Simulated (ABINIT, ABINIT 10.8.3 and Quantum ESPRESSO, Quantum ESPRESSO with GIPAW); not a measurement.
# CsBr in space group Pm-3m: GIPAW and the converse approach side by side

How well do two plane-wave methods agree on the shieldings of CsBr in space group Pm-3m?

Calculated with ABINIT 10.8.3 and Quantum ESPRESSO with GIPAW; DFT, plane-wave PAW; levels as the steps name them.

The database entry behind the starting cell differs from later determinations by our own check (0.1 to 0.3 % short, probably kX units), so it need not match the best structure at ambient conditions.

## (1) Set-up

The structure is cubic, space group Pm-3m (No. 221). The conventional cell has a = 4.286 Å, b = 4.286 Å, c = 4.286 Å, α = 90.00°, β = 90.00°, γ = 90.00°. Nearest to Cs lie 8 Br at 3.71 Å. Nearest to Br lie 8 Cs at 3.71 Å. Farther neighbours and most contacts between anions are not listed.

Coordinates:

```cif
data_structure
_symmetry_space_group_name_H-M 'P 1'
_symmetry_Int_Tables_number 1
_cell_length_a 4.2860
_cell_length_b 4.2860
_cell_length_c 4.2860
_cell_angle_alpha 90.000
_cell_angle_beta 90.000
_cell_angle_gamma 90.000
_cell_volume 78.73
loop_
_atom_site_label
_atom_site_type_symbol
_atom_site_fract_x
_atom_site_fract_y
_atom_site_fract_z
_atom_site_occupancy
Cs1 Cs 0.00000 0.00000 0.00000 1
Br2 Br 0.50000 0.50000 0.50000 1
```

## (2) GIPAW: ground state

GIPAW goes first: it uses the crystal's symmetry and gives all sites in one run, so it is the cheaper road.

A patched development version of Quantum ESPRESSO; PAW files made with ld1.x from the pslibrary 1.0.0 recipes.

File scf.in:

```
&control
  calculation = 'scf'
  prefix = 'x'
  outdir = './tmp/'
  pseudo_dir = './'
/
&system
  ibrav = 0
  nat = 2
  ntyp = 2
  ecutwfc = 65
  ecutrho = 390
  nbnd = 15
/
&electrons
  conv_thr = 1.0d-10
  mixing_beta = 0.7
  electron_maxstep = 100
/
ATOMIC_SPECIES
  Cs 132.905 Cs.pbe-spnd-kjpaw_psl.1.0.0-gipaw.UPF
  Br 79.904 Br.pbe-dn-kjpaw_psl.1.0.0-gipaw.UPF
CELL_PARAMETERS angstrom
  4.28600000 0.00000000 0.00000000
  0.00000000 4.28600000 0.00000000
  0.00000000 0.00000000 4.28600000
ATOMIC_POSITIONS crystal
  Cs 0.00000000 0.00000000 0.00000000
  Br 0.50000000 0.50000000 0.50000000
K_POINTS automatic
  6 6 6 0 0 0
```

Command:

```sh
$ mpirun -np 8 pw.x -nk 8 -in scf.in > scf.out
```

Numbers of over 12 decimals in the logs are rounded to 6 here.

Log:

```text
[...]
as large as its charge; the limit is 4.5
     Functions over the limit replaced by smooth ones with the moment of the charge, as mend_augmentation asks: 1
     This moves results (see INPUT_PW). Waves and levels in the save fit builds from 8.0dev_s219 on
     using ibrav=0 with symmetry is DISCOURAGED, use correct ibrav instead

     bravais-lattice index     =            0
     lattice parameter (alat)  =       8.0994  a.u.
     unit-cell volume          =     531.3163 (a.u.)^3
     number of atoms/cell      =            2
     number of atomic types    =            2
     number of electrons       =        26.00
     number of Kohn-Sham states=           15
     kinetic-energy cutoff     =      65.0000  Ry
     charge density cutoff     =     390.0000  Ry
     scf convergence threshold =      1.0E-10
     mixing beta               =       0.7000
     number of iterations used =            8  plain     mixing
     Exchange-correlation= SLA-PW-PBX-PBC
                           (   1   4   3   4   0   0   0)
[...]
Cs                9.00   132.90500     Cs( 1.00)
     Br               17.00    79.90400     Br( 1.00)

     48 Sym. Ops., with inversion, found
[...]
number of k points=    20
[...]
Dense  grid:    68999 G-vectors     FFT dimensions: (  54,  54,  54)

     Smooth grid:    37561 G-vectors     FFT dimensions: (  45,  45,  45)

     Initial potential from superposition of free atoms

     starting charge      25.9593, renormalised to      26.0000
     Starting wfcs are   14 atomic +    1 random wfcs

     Self-consistent Calculation

     iteration #  1     ecut=    65.00 Ry     beta= 0.70
     Davidson diagonalization with overlap
     ethr =  1.00E-02,  avg # of iterations =  4.7

     Threshold (ethr) on eigenvalues was too large:
     Diagonalizing with lowered threshold

     Davidson diagonalization with overlap
     ethr =  1.68E-04,  avg # of iterations =  2.9

     total energy              =    -866.87700955 Ry
     estimated scf accuracy    <       0.04242533 Ry

     iteration #  2     ecut=    65.00 Ry     beta= 0.70
     Davidson diagonalization with overlap
     ethr =  1.63E-04,  avg # of iterations =  2.8

     total energy              =    -866.88830337 Ry
     estimated scf accuracy    <       0.00961137 Ry

     iteration #  3     ecut=    65.00 Ry     beta= 0.70
[...]
total energy              =    -866.89050063 Ry
     estimated scf accuracy    <       0.00021497 Ry

[...]
total energy              =    -866.89055592 Ry
[...]
iteration #  8     ecut=    65.00 Ry     beta= 0.70
     Davidson diagonalization with overlap
     ethr =  3.12E-12,  avg # of iterations =  3.8

     total energy              =    -866.89055592 Ry
     estimated scf accuracy    <          2.1E-10 Ry

     iteration #  9     ecut=    65.00 Ry     beta= 0.70
     Davidson diagonalization with overlap
     ethr =  8.24E-13,  avg # of iterations =  2.5

     The highest empty levels of an scf can be off by 1 eV or more

     End of self-consistent calculation
     [one-electron energies left out]

     highest occupied, lowest unoccupied level (ev):     3.6163    8.1393

!    total energy              =    -866.89055592 Ry
     total all-electron energy =    -20787.118888 Ry
     estimated scf accuracy    <          3.5E-11 Ry

     The total energy is the sum of the following terms:
     one-electron contribution =    -295.24441863 Ry
     hartree contribution      =     146.70586075 Ry
     xc contribution           =     -51.77985840 Ry
     ewald contribution        =    -159.91281874 Ry
     one-center paw contrib.   =    -506.65932090 Ry

     convergence has been achieved in   9 iterations
[...]
JOB DONE.
```

Run time: 14 s. Hardware: 8 MPI ranks of Arm Neoverse N1, shared host; peak memory 0.91 GiB; 1.9 min of CPU time.

## (3) GIPAW: response

File nmr.in:

```
&inputgipaw
  job = 'nmr'
  prefix = 'x'
  tmp_dir = './tmp/'
  restart_mode = 'from_scratch'
  verbosity = 'low'
  q_gipaw = 0.01
  spline_ps = .true.
  conv_threshold = 1.0d-11
  use_nmr_macroscopic_shape = .false.
  pawproj(1) = .true.
  pawproj(2) = .true.
/
```

Command:

```sh
$ mpirun -np 8 gipaw.x -in nmr.in > nmr.out
```

Log:

```text
[banner, memory and clock lines left out]
[a note of our patched build left out]

     Parallelizing q-star over 1 images

     IMPORTANT: XC functional enforced from input :
     Exchange-correlation= PBE
                           (   1   4   3   4   0   0   0)
     Any further DFT definition will be discarded
     Please, verify this is what you really want

     In Br.pbe-dn-kjpaw_psl.1.0.0-gipaw.UPF the largest augmentation function (projectors 1 and 2, L = 0) is 11.1 times
     as large as its charge; the limit is 4.5
     Functions over the limit replaced by smooth ones with the moment of the charge, as in the saved run: 1

[...]
projs nearly linearly dependent: l=0  n1,n2= 1, 2  s=  0.99599729
[...]
alpha_pv=    116.4942 eV

     spline_ps is .false., expect some extrapolation errors

     q-space interpolation up to    78.00 Rydberg

     GIPAW job: nmr
     NMR macroscopic correction: no
[...]
Computing the magnetic susceptibility     isolve=0    ethr=  0.1000E-10
     Starting from scratch
     k-point #    1 of    20      pool #  1    cpu time:       1.1
[...]
ATTENTION: ik=  13  ibnd= 14  eigenvalues differ too much!
        10.3267     10.1104
     ATTENTION: ik=  13  ibnd= 15  eigenvalues differ too much!
        10.5430     10.3268
     ATTENTION: ik=  13  ibnd= 15  eigenvalues differ too much!
        10.5430     10.2927
     ATTENTION: ik=  13  ibnd= 14  eigenvalues differ too much!
        10.3267     10.0633
     ATTENTION: ik=  13  ibnd= 15  eigenvalues differ too much!
        10.5430     10.2927
     ATTENTION: ik=  13  ibnd= 14  eigenvalues differ too much!
        10.3267     10.0633
     ATTENTION: ik=  13  ibnd= 14  eigenvalues differ too much!
        10.3267     10.1091
     ATTENTION: ik=  13  ibnd= 15  eigenvalues differ too much!
        10.5430     10.3233
     ATTENTION: ik=  13  ibnd= 14  eigenvalues differ too much!
        10.3267     10.1091
     ATTENTION: ik=  13  ibnd= 15  eigenvalues differ too much!
        10.5430     10.3233
[...]
ATTENTION: ik=  19  ibnd= 15  eigenvalues differ too much!
        11.4642     11.1352
[...]
c_bands:  1 eigenvalues not converged

     End of magnetic susceptibility calculation

     f-sum rule (1st term):
           -20.3558          0.0000          0.0000
             0.0000        -20.3558          0.0000
             0.0000          0.0000        -20.3558

     f-sum rule (2nd term):
             0.0954          0.0000          0.0000
             0.0000          0.0954          0.0000
             0.0000          0.0000          0.0954

     f-sum rule (should be   -20.2597):
           -20.2604          0.0000          0.0000
             0.0000        -20.2604          0.0000
             0.0000          0.0000        -20.2604

[... susceptibilities left out ...]
     Contributions to the NMR chemical shifts: -------------------------------

     Macroscopic shape contribution in ppm:                    0.00
             0.0000          0.0000          0.0000
             0.0000          0.0000          0.0000
             0.0000          0.0000          0.0000

     Core contribution in ppm:

     Atom  1  Cs  pos: (  0.000000  0.000000  0.000000)  core sigma:        5984.74
     Atom  2  Br  pos: (  0.500000  0.500000  0.500000)  core sigma:        2721.38

     Bare contribution in ppm:

     Atom  1  Cs  pos: (  0.000000  0.000000  0.000000)  bare sigma:          90.11
[...]
Atom  2  Br  pos: (  0.500000  0.500000  0.500000)  bare sigma:          94.98
[...]
Diamagnetic contribution in ppm:

     Atom  1  Cs  pos: (  0.000000  0.000000  0.000000)  dia sigma:         -22.72
[...]
Atom  2  Br  pos: (  0.500000  0.500000  0.500000)  dia sigma:         341.10
[...]
Paramagnetic contribution in ppm:

     Atom  1  Cs  pos: (  0.000000  0.000000  0.000000)  para sigma:       -3318.95
[...]
Atom  2  Br  pos: (  0.500000  0.500000  0.500000)  para sigma:        -264.74
[...]
Paramagnetic US occ-occ contribution in ppm:

     Atom  1  Cs  pos: (  0.000000  0.000000  0.000000)  para_oo sigma:          -1.26
[...]
Atom  2  Br  pos: (  0.500000  0.500000  0.500000)  para_oo sigma:           1.70
[...]
Paramagnetic US L_R Q_R contribution in ppm:

     Atom  1  Cs  pos: (  0.000000  0.000000  0.000000)  para_lq sigma:        2594.33
[...]
Atom  2  Br  pos: (  0.500000  0.500000  0.500000)  para_lq sigma:        -526.58
[...]
Total NMR chemical shifts in ppm: ---------------------------------------
     (adopting the Simpson convention for anisotropy and asymmetry)-----------

     Atom  1  Cs  pos: (  0.000000  0.000000  0.000000)  Total sigma:        5326.25
[...]
Cs      1    anisotropy:      0.00    eta:    0.0000
[...]
Atom  2  Br  pos: (  0.500000  0.500000  0.500000)  Total sigma:        2367.85
[...]
Br      2    anisotropy:      0.00    eta:    0.0000
[...]
```

Elapsed: 2.4 min, on 8 MPI ranks; peak memory 0.63 GiB; 19 min of CPU time.

[end of part 1 of 2]

[Banner, clock, file and dataset-listing lines were taken out of the logs.]

[Logs are printed without paths, hosts, clocks, repeated set-up lines and the standing remarks that a program may print on its own settings, such as how far it seeks lower states.]

[Hosts, paths, dates, database ids (printed as entryN), source tags and the programs' standing remarks are cut or masked in the printed files.]

[This study's Quantum ESPRESSO runs used a patched development version (8.0dev).]
